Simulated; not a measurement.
# hypothetical KMn2S2: parallel and opposed starts, part 3 of 3

Aim: find out whether hypothetical KMn2S2 carries moments, and which collinear order costs least.

Plane-wave spin-polarised DFT; first run at PBE with U = 4 eV on Mn d; each input names its own settings.

So far, largest site moment (μB): step 4 (start 1: ferro ++) 4.25; step 5 (start 2: antiferro +−) 4.32; step 6 (start 3: antiferro q=(0,0,1/2) +−+−) 4.23.

In doubt: couplings from runs with rigid moments are approximate, which bears on exchange couplings and what follows from them.

### Step 7. Order 4, typed as antiferro q=(0,1/2,0) +−+−

Level of this step: PBE with U = 4 eV on Mn d; plane-wave spin-polarised DFT, collinear, default PAW files, self-consistent single point.

To compare like with like, the orbital state of the lowest run so far is carried over.

The cell is doubled to 10 atoms to hold this order.

This run holds the same structure in another cell (b 7.435 → 14.869 Å, c 14.869 → 7.435 Å).

Contents of input.yaml:

```yaml
crystal:
  lattice:
    - [-2.08443629, 2.08443629, 6.82510404]
    - [4.16887258, -4.16887258, 13.65020808]
    - [2.08443629, 2.08443629, -6.82510404]
  atoms:
    - { symbol: K, position: [0.0, 0.0, 0.0] }
    - { symbol: K, position: [0.0, 0.5, 0.0] }
    - { symbol: Mn, position: [0.25, 0.375, 0.5], spin: 4.5 }
    - { symbol: Mn, position: [0.25, 0.875, 0.5], spin: -4.5 }
    - { symbol: Mn, position: [0.75, 0.125, 0.5], spin: 4.5 }
    - { symbol: Mn, position: [0.75, 0.625, 0.5], spin: -4.5 }
    - { symbol: S, position: [0.35415069, 0.177075345, 0.0] }
    - { symbol: S, position: [0.35415069, 0.677075345, 0.0] }
    - { symbol: S, position: [0.64584931, 0.322924655, 0.0] }
    - { symbol: S, position: [0.64584931, 0.822924655, 0.0] }
magnetization:
  spin_polarized: true
kpoints:
  mp_grid: { grid: [10, 5, 10] }
hamiltonian:
  xc: pbe
  hubbard:
    occupation_matrices:
      a1_more:
        matrix:
          - [0.9949, 0.0, 0.0, 0.0, 0.0011]
          - [0.0, 0.9891, 0.0003, 0.0, 0.0]
          - [0.0, 0.0003, 0.9891, 0.0, 0.0]
          - [0.0, 0.0, 0.0, 0.9906, 0.0]
          - [0.0011, 0.0, 0.0, 0.0, 0.9916]
      a1_less:
        matrix:
          - [0.0747, 0.0, 0.0, 0.0, 0.0419]
          - [0.0, 0.0863, 0.0123, 0.0, 0.0]
          - [0.0, 0.0123, 0.0863, 0.0, 0.0]
          - [0.0, 0.0, 0.0, 0.0716, 0.0]
          - [0.0419, 0.0, 0.0, 0.0, 0.1293]
      a2_more:
        matrix:
          - [0.9867, 0.0, 0.0, 0.0, 0.0017]
          - [0.0, 0.9738, 0.0039, 0.0, 0.0]
          - [0.0, 0.0039, 0.9738, 0.0, 0.0]
          - [0.0, 0.0, 0.0, 0.9736, 0.0]
          - [0.0017, 0.0, 0.0, 0.0, 0.959]
      a2_less:
        matrix:
          - [0.1047, 0.0, 0.0, 0.0, 0.2234]
          - [0.0, 0.0479, -0.0006, 0.0, 0.0]
          - [0.0, -0.0006, 0.0479, 0.0, 0.0]
          - [0.0, 0.0, 0.0, 0.047, 0.0]
          - [0.2234, 0.0, 0.0, 0.0, 0.6969]
    sites:
      - { site: 2, l: d, u_eff: 4.0, starting_ns: [{ spin: up, occupation_matrix: a1_more }, { spin: down, occupation_matrix: a1_less }] }
      - { site: 3, l: d, u_eff: 4.0, starting_ns: [{ spin: up, occupation_matrix: a1_less }, { spin: down, occupation_matrix: a1_more }] }
      - { site: 4, l: d, u_eff: 4.0, starting_ns: [{ spin: up, occupation_matrix: a2_more }, { spin: down, occupation_matrix: a2_less }] }
      - { site: 5, l: d, u_eff: 4.0, starting_ns: [{ spin: up, occupation_matrix: a2_less }, { spin: down, occupation_matrix: a2_more }] }
scf:
  occupations: { method: fermi_dirac, width: 0.05 }
  lower_state_search: "off"
checkpoint:
  write: ground.run
  compress: false
  write_wavefunctions: false
  write_every: 100000
```

Command:

```bash
> dft run input.yaml --threads 2 --pin off --max-ram 5120MiB --backend cpu --events-out ev --progress --plain --runs-dir out
```

Numbers of over 12 decimals in the logs are rounded to 6 here.

Output:

```text
Warning: crystal.symmetry: narrowed to the stabiliser of the occupation matrices — unitary ops 4 → 1, anti-unitary 4 → 1; lowered by the specified shells (site 2, l: d), (site 3, l: d), (site 4, l: d), (site 5, l: d); largest admitted image defect 4.4e-16, smallest excluded 4.5e-1 — at a splitting's scale: the group the occupation matrices' own texture admits
[...]
SCF iter  13: F=—  HF=-22280.637193 eV  |F-HF|=—  |Δ(HF+E_count)|=   1.13e-3  Δρ=3.79e-4 (↑3.79e-4 ↓3.79e-4)  dr2=8.12e-4  dr2_m=1.22e-4  M=0.000 μB ∫|m|=17.576 μB  β_m=0.89  ethr=1.27e-6  ⟨swp⟩=2.9  Hψ=30860  notcnv=0  defer=3100
SCF iter  14: F=—  HF=-22280.637975 eV  |F-HF|=—  |Δ(HF+E_count)|=   7.82e-4  Δρ=1.74e-4 (↑1.74e-4 ↓1.74e-4)  dr2=7.21e-5  dr2_m=3.34e-5  M=0.000 μB ∫|m|=17.578 μB  β_m=0.95  ethr=7.96e-7  ⟨swp⟩=3.0  Hψ=29808  notcnv=0  defer=3100
Error: SIGTERM received: cancelled by the caller after 14 completed SCF iterations
```

Elapsed: 4.6 min, on 2 threads of Arm Neoverse V2, shared host; peak memory 4.5 GiB.

Residual by cycle:

cycle, log10 residual and a bar from the least value:
```
        1        1.2 ##############################
        2        0.3 #########################
        3       -0.2 ######################
        5       -1.6 ##############
        6       -2.9 #######
        7       -2.9 #######
        8       -2.3 ###########
        9       -1.9 ############
       10       -2.6 #########
       12       -2.5 #########
       13       -3.1 ######
       14       -4.1
```

The run was cut off at its time limit.

After 14 cycles the residual stands at 7.2e-5.

The program's message: “Error: SIGTERM received: cancelled by the caller after 14 completed SCF iterations”

### Step 8. Order 5, typed as antiferro +−

The density is converged from the given moments; the state reached depends on that start.

The same order again, its shells started from the orbital state of the lowest run.

Contents of input.yaml:

```yaml
crystal:
  lattice:
    - [-2.08443629, 2.08443629, 6.82510404]
    - [2.08443629, -2.08443629, 6.82510404]
    - [2.08443629, 2.08443629, -6.82510404]
  atoms:
    - { symbol: K, position: [0.0, 0.0, 0.0] }
    - { symbol: Mn, position: [0.25, 0.75, 0.5], spin: 4.5 }
    - { symbol: Mn, position: [0.75, 0.25, 0.5], spin: -4.5 }
    - { symbol: S, position: [0.35415069, 0.35415069, 0.0] }
    - { symbol: S, position: [0.64584931, 0.64584931, 0.0] }
magnetization:
  spin_polarized: true
kpoints:
  mp_grid: { grid: [10, 10, 10] }
hamiltonian:
  xc: pbe
  hubbard:
    occupation_matrices:
      a1_more:
        matrix:
          - [0.9949, 0.0, 0.0, 0.0, 0.0011]
          - [0.0, 0.9891, 0.0003, 0.0, 0.0]
          - [0.0, 0.0003, 0.9891, 0.0, 0.0]
          - [0.0, 0.0, 0.0, 0.9906, 0.0]
          - [0.0011, 0.0, 0.0, 0.0, 0.9916]
      a1_less:
        matrix:
          - [0.0747, 0.0, 0.0, 0.0, 0.0419]
          - [0.0, 0.0863, 0.0123, 0.0, 0.0]
          - [0.0, 0.0123, 0.0863, 0.0, 0.0]
          - [0.0, 0.0, 0.0, 0.0716, 0.0]
          - [0.0419, 0.0, 0.0, 0.0, 0.1293]
      a2_more:
        matrix:
          - [0.9867, 0.0, 0.0, 0.0, 0.0017]
          - [0.0, 0.9738, 0.0039, 0.0, 0.0]
          - [0.0, 0.0039, 0.9738, 0.0, 0.0]
          - [0.0, 0.0, 0.0, 0.9736, 0.0]
          - [0.0017, 0.0, 0.0, 0.0, 0.959]
      a2_less:
        matrix:
          - [0.1047, 0.0, 0.0, 0.0, 0.2234]
          - [0.0, 0.0479, -0.0006, 0.0, 0.0]
          - [0.0, -0.0006, 0.0479, 0.0, 0.0]
          - [0.0, 0.0, 0.0, 0.047, 0.0]
          - [0.2234, 0.0, 0.0, 0.0, 0.6969]
    sites:
      - { site: 1, l: d, u_eff: 4.0, starting_ns: [{ spin: up, occupation_matrix: a1_more }, { spin: down, occupation_matrix: a1_less }] }
      - { site: 2, l: d, u_eff: 4.0, starting_ns: [{ spin: up, occupation_matrix: a2_less }, { spin: down, occupation_matrix: a2_more }] }
scf:
  occupations: { method: fermi_dirac, width: 0.05 }
  lower_state_search: "off"
checkpoint:
  write: ground.run
  compress: false
  write_wavefunctions: false
  write_every: 100000
```

Output:

```text
[...]
Crystal: 5 atoms, lattice volume = 118.617 Å³
Basis set: ecut = 420 eV, 2291 PW (Γ), FFT grids on a1+a3, a2+a3, a3
Bands: 36, of which v1, the nominal top of the filled ones, is band 26 counted from 1 (25 counted from 0)
Symmetry: 4 space group operations
k-points: 171 of 1000 (time reversal used)
[...]
Free energy (F): -11140.247084 eV
[...]
Internal energy: -11140.245153 eV  (E = F + TS)
E sigma→0 (E₀):  -11140.246118 eV
Entropy (-TS):   -0.001931 eV (-0.386 meV/atom)
Fermi energy:    7.856210 eV
[...]
--- Specified on-site occupations, and those of the state reported ---
  electrons in the specified blocks: 11.2148 specified, 11.2074 found
[...]
Occupation matrices written to <dir>
[key lines of the parts left out:]
SCF converged after 22 iterations
Magnetization: 0.9942 μB (25.9971 up, 25.0029 down)
```

Elapsed: 2.4 min, on 2 threads; peak memory 1.4 GiB.

The run ends ferrimagnetic, with moments up to 4.32 μB, 11.6 meV an atom below the first run in free energy.

It ends on the same state as the earlier run of this order.

### Step 9. Run 6 (ferro ++)

An open shell under U can end in several orbital states, so this order is run again from the occupation matrices of the lowest run so far.

Edit input.yaml of step 8 so:

```diff
@@ -8,3 +8,3 @@
     - { symbol: Mn, position: [0.25, 0.75, 0.5], spin: 4.5 }
-    - { symbol: Mn, position: [0.75, 0.25, 0.5], spin: -4.5 }
+    - { symbol: Mn, position: [0.75, 0.25, 0.5], spin: 4.5 }
     - { symbol: S, position: [0.35415069, 0.35415069, 0.0] }
@@ -49,3 +49,3 @@
       - { site: 1, l: d, u_eff: 4.0, starting_ns: [{ spin: up, occupation_matrix: a1_more }, { spin: down, occupation_matrix: a1_less }] }
-      - { site: 2, l: d, u_eff: 4.0, starting_ns: [{ spin: up, occupation_matrix: a2_less }, { spin: down, occupation_matrix: a2_more }] }
+      - { site: 2, l: d, u_eff: 4.0, starting_ns: [{ spin: up, occupation_matrix: a2_more }, { spin: down, occupation_matrix: a2_less }] }
 scf:
```

Output:

```text
[...]
Crystal: 5 atoms, lattice volume = 118.617 Å³
Basis set: ecut = 420 eV, 2291 PW (Γ), FFT grids on a1+a3, a2+a3, a3
Bands: 36, of which v1, the nominal top of the filled ones, is band 26 counted from 1 (25 counted from 0)
Symmetry: 4 space group operations
k-points: 171 of 1000 (time reversal used)
[...]
Free energy (F): -11140.189312 eV
[...]
Internal energy: -11140.186393 eV  (E = F + TS)
E sigma→0 (E₀):  -11140.187852 eV
Entropy (-TS):   -0.002918 eV (-0.584 meV/atom)
Fermi energy:    7.854612 eV
[...]
--- Specified on-site occupations, and those of the state reported ---
  electrons in the specified blocks: 11.2148 specified, 11.1587 found
[...]
Occupation matrices written to <dir>
[key lines of the parts left out:]
SCF converged after 19 iterations
Magnetization: 9.0212 μB (30.0106 up, 20.9894 down)
```

The job ended after 2.2 min (2 threads; peak memory 1.3 GiB).

The program warns that the typed orbital occupations were not kept in this run.

The run ends ferromagnetic, with moments up to 4.25 μB.

It ends on the same state as the earlier run of this order.

### Step 10. Ranking

Lowest of the starts tried; no proof of the ground state. Ranking, by row:

| typed order | final state | order kept | energy over the lowest (meV an atom) | energy (meV a magnetic atom) | largest moment (μB) | net moment (μB a cell) | atoms |
| --- | --- | --- | --- | --- | --- | --- | --- |
| antiferro q=(0,0,1/2) +-+- | antiferromagnetic | yes | 0 | 0 | 4.226 | 0 | 10 |
| antiferro +- | ferrimagnetic | yes | 17.02 | 42.55 | 4.325 | 0.994 | 5 |
| ferro ++ | ferromagnetic | yes | 28.57 | 71.43 | 4.252 | 9.021 | 5 |

### Step 11. Do the couplings give these energies?

Couplings from a run on the lowest state (rigid moments), for some of the shells:

| pair | distance (Å) | mean J (meV) | range within the shell (meV) |
| --- | --- | --- | --- |
| Mn–Mn | 2.95 | -4.83 | 21 |
| Mn–Mn | 4.17 | -5.23 | 4.9 |
| Mn–Mn | 5.90 | -1.07 | 3.5 |
| Mn–Mn | 6.59 | -0.0361 | 0.32 |
| Mn–Mn | 6.83 | -0.211 | 0 |
| Mn–Mn | 7.43 | -0.0213 | 0.015 |
| Mn–Mn | 8.00 | -0.00765 | 0.0089 |
| Mn–Mn | 8.34 | 0.0660 | 0.027 |

With E = −Σ J e·e over ordered pairs, summed pair by pair out to 10.78 Å, the orders cost (meV a magnetic atom):

| typed order | self-consistent | from the couplings |
| --- | --- | --- |
| antiferro q=(0,0,1/2) +-+- | 0.0 | 0.0 |
| antiferro +- | 42.6 | 64.0 |
| ferro ++ | 71.4 | 104.3 |

### Step 12. Outcome

| Item | Value |
| --- | --- |
| lowest state found | antiferromagnetic (typed antiferro q=(0,0,1/2) +−+−) |
| largest site moment in that state | 4.23 μB |
| net moment a cell in that state | 0 μB |
| next state | ferrimagnetic, 42.6 meV a magnetic atom higher |

In words: Of the runs that finished, the antiferromagnetic state from the start «antiferro q=(0,0,1/2) +−+−» lies lowest, with moments up to 4.23 μB, 43 meV a magnetic atom below the next, a ferrimagnetic state. A coupling run on the lowest state with moments reads a negative rotation (-2.4 meV a cell at q = (-0.50, -0.50, 0.00) of its cell, a point of a coarse mesh), so another order, collinear or not, may lie lower; for orders in the ranking the self-consistent energies outweigh this reading. Some runs did not keep the orbital occupations they were started from; how far that moves their energies was not tested. The couplings rank the orders as the self-consistent runs do; the largest miss is 32.9 meV, on an order at 71.4 meV. Not in the ranking, since the run did not finish: «antiferro q=(0,1/2,0) +−+−». Over both relaxations the volume changed by +15.9 %. The shortest Mn–Mn distance went from 2.77 to 2.95 Å.

Caveats: Only free energies at a smearing of 0.05 eV are compared; with states at the Fermi level the differences shift at zero width. Only the starts of this study were tried, which is no proof of the ground state: further patterns and wavevectors are not in the ranking. The program's own search for lower states was off in the run that this rests on. This state has no gap, for one spin at least. Whether the real crystal is a metal was not checked: correlation or a distortion that this level or cell lacks can open a gap in such compounds, and a U can create order in a metal. The compound is invented; its stability against other structures was not tested.

[Logs and program files are shortened in this print: banners, set-up blocks, solver, clock and traceback lines can be left out without a mark of their own.]

[Logs are printed without paths, hosts, clocks, repeated set-up lines and the standing remarks that a program may print on its own settings, such as how far it seeks lower states.]

[Hosts, paths, dates, database ids (printed as entryN), source tags and the programs' standing remarks are cut or masked in the printed files.]

[Where a cell is said to come from a database of computed structures, the database is the Materials Project.]
